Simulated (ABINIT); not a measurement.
# PbSe (Clausthalite): G0W0 with ABINIT, start to end, part 2 of 2

Aim: the G0W0 gap of PbSe (Clausthalite) on LDA, step by step.

ABINIT 10.8.3; LDA and many-body steps on it, plane waves. Known limits of the many-body steps: not at the basis limit; model gap, bands may invert with spin-orbit coupling; exchange with frozen shells missing; screening runs away on this mesh; no spin-orbit coupling; coarse k mesh.

So far. Step 2 (Ground state): The gap is direct, at (0.500, 0.000, 0.000). Step 3 (Empty states on the mesh, 4×4×4 mesh, 47 bands): On this mesh the gap is 0.193 eV.

## 4. Screening, 4×4×4 mesh, 43 bands, screening to 98 eV

The RPA dielectric matrix is built and inverted for each q.

This step: RPA screening on LDA, plane waves, norm-conserving pseudopotentials.

run.abi reads:

```
acell 3*1.0 Angstrom
rprim 
  -0.000000000000 3.060650000000 3.060650000000
  3.060650000000 0.000000000000 3.060650000000
  3.060650000000 3.060650000000 -0.000000000000
ntypat 2
znucl 82 34
natom 2
typat 1 2
xred 
  0.000000000000 0.000000000000 0.000000000000
  0.500000000000 0.500000000000 0.500000000000
pp_dirpath "pseudos"
pseudos "Pb.upf, Se.upf"
ecut 39
ngkpt 4 4 4
nshiftk 1
shiftk 0 0 0
kptopt 1
chksymbreak 0
istwfk *1
occopt 1
irdwfk 1
optdriver 3
nband 43
ecuteps 3.6
inclvkb 2
awtr 1
symchi 1
indata_prefix "in"
outdata_prefix "out"
tmpdata_prefix "tmp"
```

On the command line:

```
OMP_NUM_THREADS=1 mpirun -n 4 abinit run.abi > log
```

Numbers of over 12 decimals in the logs are rounded to 6 here.

The program printed:

```text
.Version 10.8.3 of ABINIT. v10.8.2 released Aug 2026.

 Symmetries : space group Fm -3 m (#225); Bravais cF (face-center cubic)
[... echo of the input left out ...]
== DATASET  1 ==================================================================
-   mpi_nproc: 4, omp_nthreads: 1 (-1 if OMP is not activated)

--- !DatasetInfo
iteration_state: {dtset: 1, }
dimensions: {natom: 2, nkpt: 8, mband: 43, nsppol: 1, nspinor: 1, nspden: 1, mpw: 4573, }
cutoff_energies: {ecut:  39.0, pawecutdg:  -1.0, }
electrons: {nelect:   3.00000000E+01, charge:   0.00000000E+00, occopt:   1.00000000E+00, tsmear:   1.00000000E-02, }

 SCREENING: Calculation of the susceptibility and dielectric matrices

 Based on a program developped by R.W. Godby, V. Olevano, G. Onida, and L. Reining.
 Incorporated in ABINIT by V. Olevano, G.-M. Rignanese, and M. Torrent.
.Using double precision arithmetic ; gwpc =  8

[... cell and pseudopotentials left out ...]
--------------------------------------------------------------------------------

 ==== K-mesh for the wavefunctions ====
 Number of points in the irreducible wedge :     8
[... list of points left out ...]
 Together with 48 symmetry operations and time-reversal symmetry
 yields    64 points in the full Brillouin Zone.

 ==== Q-mesh for the screening function ====
 Number of points in the irreducible wedge :     8
[... list of points left out ...]
 Together with 48 symmetry operations and time-reversal symmetry
 yields    64 points in the full Brillouin Zone.

 setmesh: FFT mesh size selected  =    30x   30x   30
          total number of points  =        27000

 vcoul_init : cutoff-mode = AUXILIARY_FUNCTION
 q-points for optical limit:   1
     1)      0.000010    0.000020    0.000030

- screening: taking advantage of time-reversal symmetry
- Maximum band index for partially occupied states nbvw = 15
- Remaining bands to be divided among processors   nbcw = 28
- Number of bands treated by each node ~7

 Number of electrons calculated from density =   30.0000; Expected =   30.0000
 average of density, n =  0.077527
 r_s =    1.4549
 omega_plasma =   26.8585 [eV]

 calculating chi0 at frequencies [eV] :
  1    0.000000E+00    0.000000E+00
  2    0.000000E+00    2.685854E+01

--------------------------------------------------------------------------------
  q-point number  1        q = ( 0.000000, 0.000000, 0.000000) [r.l.u.]
--------------------------------------------------------------------------------
[... chi0 elements left out ...]
 For q-point:  0.000010 0.000020 0.000030
  dielectric constant = 310.3601
  dielectric constant without local fields = 355.9690

  Average fulfillment of the sum rule on Im[epsilon] for q-point    1 :     35.72  [%]
[... wings left out ...]
  q-point number  2        q = ( 0.250000, 0.000000, 0.000000) [r.l.u.]
--------------------------------------------------------------------------------
[... chi0 elements left out ...]
  Average fulfillment of the sum rule on Im[epsilon] for q-point    2 :     55.18  [%]

 [... 6 further q-points ...]
```

It took 15 s on 4 MPI ranks of Intel Xeon Platinum 8259CL at 2.50GHz (Skylake/Cascade Lake), shared host; peak memory 0.75 GiB; 61 s of CPU time.

Numbers from this step:

```
ε∞ with local fields, on this mesh, along the program's q direction : 310.4
the same without local fields                                       : 356.0
plasma frequency                                                    : 26.86 eV
plane waves in the screening matrix                                 : 137
```

Local fields lower ε∞ by 13 %. The value itself is an artefact of the mesh, where one narrow direct gap carries too much weight.

## 5. Self-energy, 4×4×4 mesh, 43 bands, screening to 98 eV

The self-energy is evaluated for the states that the input lists, and the levels follow from it, in one-shot runs by the linearised quasiparticle equation.

This step: G0W0 on LDA, plane waves, norm-conserving pseudopotentials.

run.abi: that of step 4 with these lines changed.

```diff
@@ -23,8 +23,17 @@
 irdwfk 1
-optdriver 3
+optdriver 4
 nband 43
+gwcalctyp 0
+ecutsigx 39
+symsigma 1
+nkptgw 2
+kptgw 
+  0.5000000000 0.0000000000 0.0000000000
+  0.0000000000 0.0000000000 0.0000000000
+bdgw 
+  13 18
+  13 18
 ecuteps 3.6
-inclvkb 2
-awtr 1
-symchi 1
+irdscr 1
+ppmodel 1
 indata_prefix "in"
```

The program printed:

```text
.Version 10.8.3 of ABINIT. v10.8.2 released Aug 2026.

 Symmetries : space group Fm -3 m (#225); Bravais cF (face-center cubic)
[... echo of the input left out ...]
== DATASET  1 ==================================================================
-   mpi_nproc: 4, omp_nthreads: 1 (-1 if OMP is not activated)

--- !DatasetInfo
iteration_state: {dtset: 1, }
dimensions: {natom: 2, nkpt: 8, mband: 43, nsppol: 1, nspinor: 1, nspden: 1, mpw: 4573, }
cutoff_energies: {ecut:  39.0, pawecutdg:  -1.0, }
electrons: {nelect:   3.00000000E+01, charge:   0.00000000E+00, occopt:   1.00000000E+00, tsmear:   1.00000000E-02, }

 SIGMA: Calculation of the GW corrections

 Based on a program developped by R.W. Godby, V. Olevano, G. Onida, and L. Reining.
 Incorporated in ABINIT by V. Olevano, G.-M. Rignanese, and M. Torrent.
.Using double precision arithmetic ; gwpc =  8

[... cell and pseudopotentials left out ...]
--------------------------------------------------------------------------------

 ==== K-mesh for the wavefunctions ====
 Number of points in the irreducible wedge :     8
[... list of points left out ...]
 Together with 48 symmetry operations and time-reversal symmetry
 yields    64 points in the full Brillouin Zone.

 ==== Q-mesh for screening function ====
 Number of points in the irreducible wedge :     8
[... list of points left out ...]
 Together with 48 symmetry operations and time-reversal symmetry
 yields    64 points in the full Brillouin Zone.

 vcoul_init : cutoff-mode = AUXILIARY_FUNCTION
 q-points for optical limit:   1
     1)      0.000010    0.000020    0.000030
 setmesh: FFT mesh size selected  =    45x   45x   45
          total number of points  =        91125

 Number of electrons calculated from density =   30.0000; Expected =   30.0000
 average of density, n =  0.077527
 r_s =    1.4549
 omega_plasma =   26.8585 [eV]

 === KS Band Gaps ===
  >>>> For spin  1
   Minimum direct gap =   0.1930 [eV], located at k-point      :   0.5000  0.0000  0.0000
   Fundamental gap    =   0.1930 [eV], Top of valence bands at :   0.5000  0.0000  0.0000
                                       Bottom of conduction at :   0.5000  0.0000  0.0000
 SIGMA fundamental parameters:
 PLASMON POLE MODEL  1
 number of plane-waves for SigmaX                 4573
 number of plane-waves for SigmaC and W            137
 number of plane-waves for wavefunctions          4573
 number of bands                                    43
 number of independent spin polarizations            1
 number of spinorial components                      1
 number of k-points in IBZ                           8
 number of q-points in IBZ                           8
 number of symmetry operations                      48
 number of k-points in BZ                           64
 number of q-points in BZ                           64
 number of frequencies for dSigma/dE                 9
 frequency step for dSigma/dE [eV]                0.25
 number of omega for Sigma on real axis              0
 max omega for Sigma on real axis  [eV]           0.00
 zcut for avoiding poles [eV]                     0.10

 EPSILON^-1 parameters (SCR file):
 dimension of the eps^-1 matrix on file            137
 dimension of the eps^-1 matrix used               137
 number of plane-waves for wavefunctions          4573
 number of bands                                    43
 number of q-points in IBZ                           8
 number of frequencies                               2
 number of real frequencies                          1
 number of imag frequencies                          1

 matrix elements of self-energy operator (all in [eV])

 Perturbative Calculation

--- !SelfEnergy_ee
iteration_state: {dtset: 1, }
kpoint     : [   0.500,    0.000,    0.000, ]
spin       : 1
KS_gap     :    0.193
QP_gap     :    0.481
Delta_QP_KS:    0.288
data: !SigmaeeData |
     Band     E0 <VxcDFT>   SigX SigC(E0)      Z dSigC/dE  Sig(E)    E-E0       E
       13   2.615 -13.609 -16.551   2.717   0.778  -0.285 -13.784  -0.175   2.440
       14   2.615 -13.609 -16.551   2.717   0.778  -0.285 -13.784  -0.175   2.440
       15   4.022 -14.032 -15.770   1.666   0.792  -0.263 -14.089  -0.057   3.965
       16   4.215 -10.421  -7.494  -2.641   0.806  -0.241 -10.190   0.231   4.446
       17   5.661 -10.613  -7.541  -2.700   0.805  -0.243 -10.313   0.300   5.961
       18   5.661 -10.613  -7.541  -2.700   0.805  -0.243 -10.313   0.300   5.961

--- !SelfEnergy_ee
iteration_state: {dtset: 1, }
kpoint     : [   0.000,    0.000,    0.000, ]
spin       : 1
KS_gap     :    6.449
QP_gap     :    7.021
Delta_QP_KS:    0.572
data: !SigmaeeData |
     Band     E0 <VxcDFT>   SigX SigC(E0)      Z dSigC/dE  Sig(E)    E-E0       E
       13   2.198 -13.212 -16.493   2.914   0.775  -0.290 -13.497  -0.285   1.914
       14   2.198 -13.212 -16.493   2.914   0.775  -0.290 -13.497  -0.285   1.914
       15   2.198 -13.212 -16.493   2.914   0.775  -0.290 -13.497  -0.285   1.914
       16   8.647 -11.687  -7.747  -3.574   0.784  -0.276 -11.400   0.287   8.934
       17   8.647 -11.687  -7.747  -3.574   0.784  -0.276 -11.400   0.287   8.934
       18   8.647 -11.687  -7.747  -3.574   0.784  -0.276 -11.400   0.287   8.934

== END DATASET(S) ==============================================================
================================================================================

 -outvars: echo values of variables after computation  --------
           etotal      0.0000000000E+00
            nband          43
             nkpt           8
          spgroup         225
 [... the other variables as echoed above ...]

 Calculation completed.
```

It took 7.3 s on 4 MPI ranks; peak memory 0.62 GiB; 28 s of CPU time.

This step gave:

| Quantity | Value |
| --- | --- |
| G0W0 gap on the points computed | 0.4810 eV |
| starting gap on the mesh | 0.1932 eV |
| k of the valence top | 0.5, 0, 0 |
| k of the conduction bottom | 0.5, 0, 0 |
| Z at the valence top | 0.792 |
| Z at the conduction bottom | 0.806 |
| least direct G0W0 gap on the computed points | 0.4810 eV |

The gap on the mesh goes from 0.19 eV to 0.48 eV, a correction of +0.29 eV.

Limits: finite bands, cutoff and mesh; model gap, bands may invert with spin-orbit coupling; exchange with frozen shells missing; no spin-orbit coupling; coarse k mesh. v1 is the top filled band, c1 the lowest empty one. The levels before and after the correction (eV, zero at the valence-band top of each column):

|  | conduction bottom | valence top |
| --- | --- | --- |
| Kohn-Sham | 0.19 | 0.00 |
| G0W0 | 0.48 | 0.00 |

|  | level | energy (eV) |
| --- | --- | --- |
| Kohn-Sham | (0.5 0 0) v3-v2 | -1.407 |
| Kohn-Sham | (0.5 0 0) v1 | 0.000 |
| Kohn-Sham | (0.5 0 0) c1 | 0.193 |
| Kohn-Sham | (0.5 0 0) c2-c3 | 1.639 |
| G0W0 | (0.5 0 0) v3-v2 | -1.525 |
| G0W0 | (0.5 0 0) v1 | 0.000 |
| G0W0 | (0.5 0 0) c1 | 0.481 |
| G0W0 | (0.5 0 0) c2-c3 | 1.996 |

## 6. Where the time went

Times are wall times on 4 MPI ranks of Intel Xeon Platinum 8259CL at 2.50GHz (Skylake/Cascade Lake), shared host, good to a factor of about two.

| step | time | share | memory (GiB) |
| --- | --- | --- | --- |
| ground state | 23 s | 34 % | 0.39 |
| empty states on the mesh | 22 s | 32 % | 0.33 |
| screening | 15 s | 23 % | 0.75 |
| self-energy | 7.3 s | 11 % | 0.62 |

## 7. Summary of results

| Property | Result |
| --- | --- |
| LDA gap | 0.19 eV, direct |
| G0W0 gap on the mesh | 0.48 eV |
| GW settings | 4×4×4 mesh, 43 bands, screening to 98 eV, Godby-Needs plasmon pole |
| known limits | not at the basis limit; model gap, bands may invert with spin-orbit coupling; exchange with frozen shells missing; screening runs away on this mesh; no spin-orbit coupling; coarse k mesh |

In words: G0W0 moves the gap on the mesh from 0.19 eV to 0.48 eV (+0.29 eV), with Z of 0.79 and 0.81 at the edges. Local fields lower the RPA ε∞ on this mesh from 355.97 to 310.36. Only 2 of the mesh's irreducible points were corrected, so a valley elsewhere could overtake. Bands and cutoff are finite, so the gap is not at the basis limit. The miss can reach some tenths of an eV and take either sign; the mesh is an error of its own. In the G0W0 run levels were corrected at 2 k points alone, so a gap called «on the mesh» is the least over those, and an edge elsewhere would be missed. The 4×4×4 mesh is coarse for this cell, which bears on the long-range parts of exchange and screening. Where an edge is built on 6p states of lead, bismuth or thallium, scalar-relativistic gaps usually stand too wide, by a few tenths to over one eV. With atoms this heavy and so narrow a gap, spin-orbit coupling can invert the bands. These scalar-relativistic gaps are then model values, not to be set against experiment, and a spin-orbit change taken from DFT can't simply be added. The norm-conserving file of at least one element keeps a d shell over frozen s and p shells of the same row. Exchange with those shells is missing from the self-energy, an error of 0.3 to 0.9 eV in cases checked, whose sign depends on which edge lies on those atoms. On this mesh the RPA ε∞ passes 90, more than nearly any semiconductor shows; a coarse mesh does this where one point with a narrow direct gap carries much weight. The screening is then too strong, and the G0W0 gap should not be taken as the material's.

[Paths, hosts, dates, memory and timing lines, banners, echoed tables and standing remarks are left out of the program output.]

[Logs are printed without paths, hosts, clocks, repeated set-up lines and the standing remarks that a program may print on its own settings, such as how far it seeks lower states.]

[Runs of the session that timed out or met a known fault of the program may be left out.]

[Hosts, paths, dates, database ids (printed as entryN), source tags and the programs' standing remarks are cut or masked in the printed files.]

[G0W0 gaps are taken among the corrected bands and points alone; a level outside them can change the order at an edge.]

[Where the unnamed code stands beside ABINIT at settings called matched, ABINIT's density can come from a denser mesh and the files from another edition; pairs whose starting gaps differed by over 0.03 eV were left out, so agreement reads better than it is.]
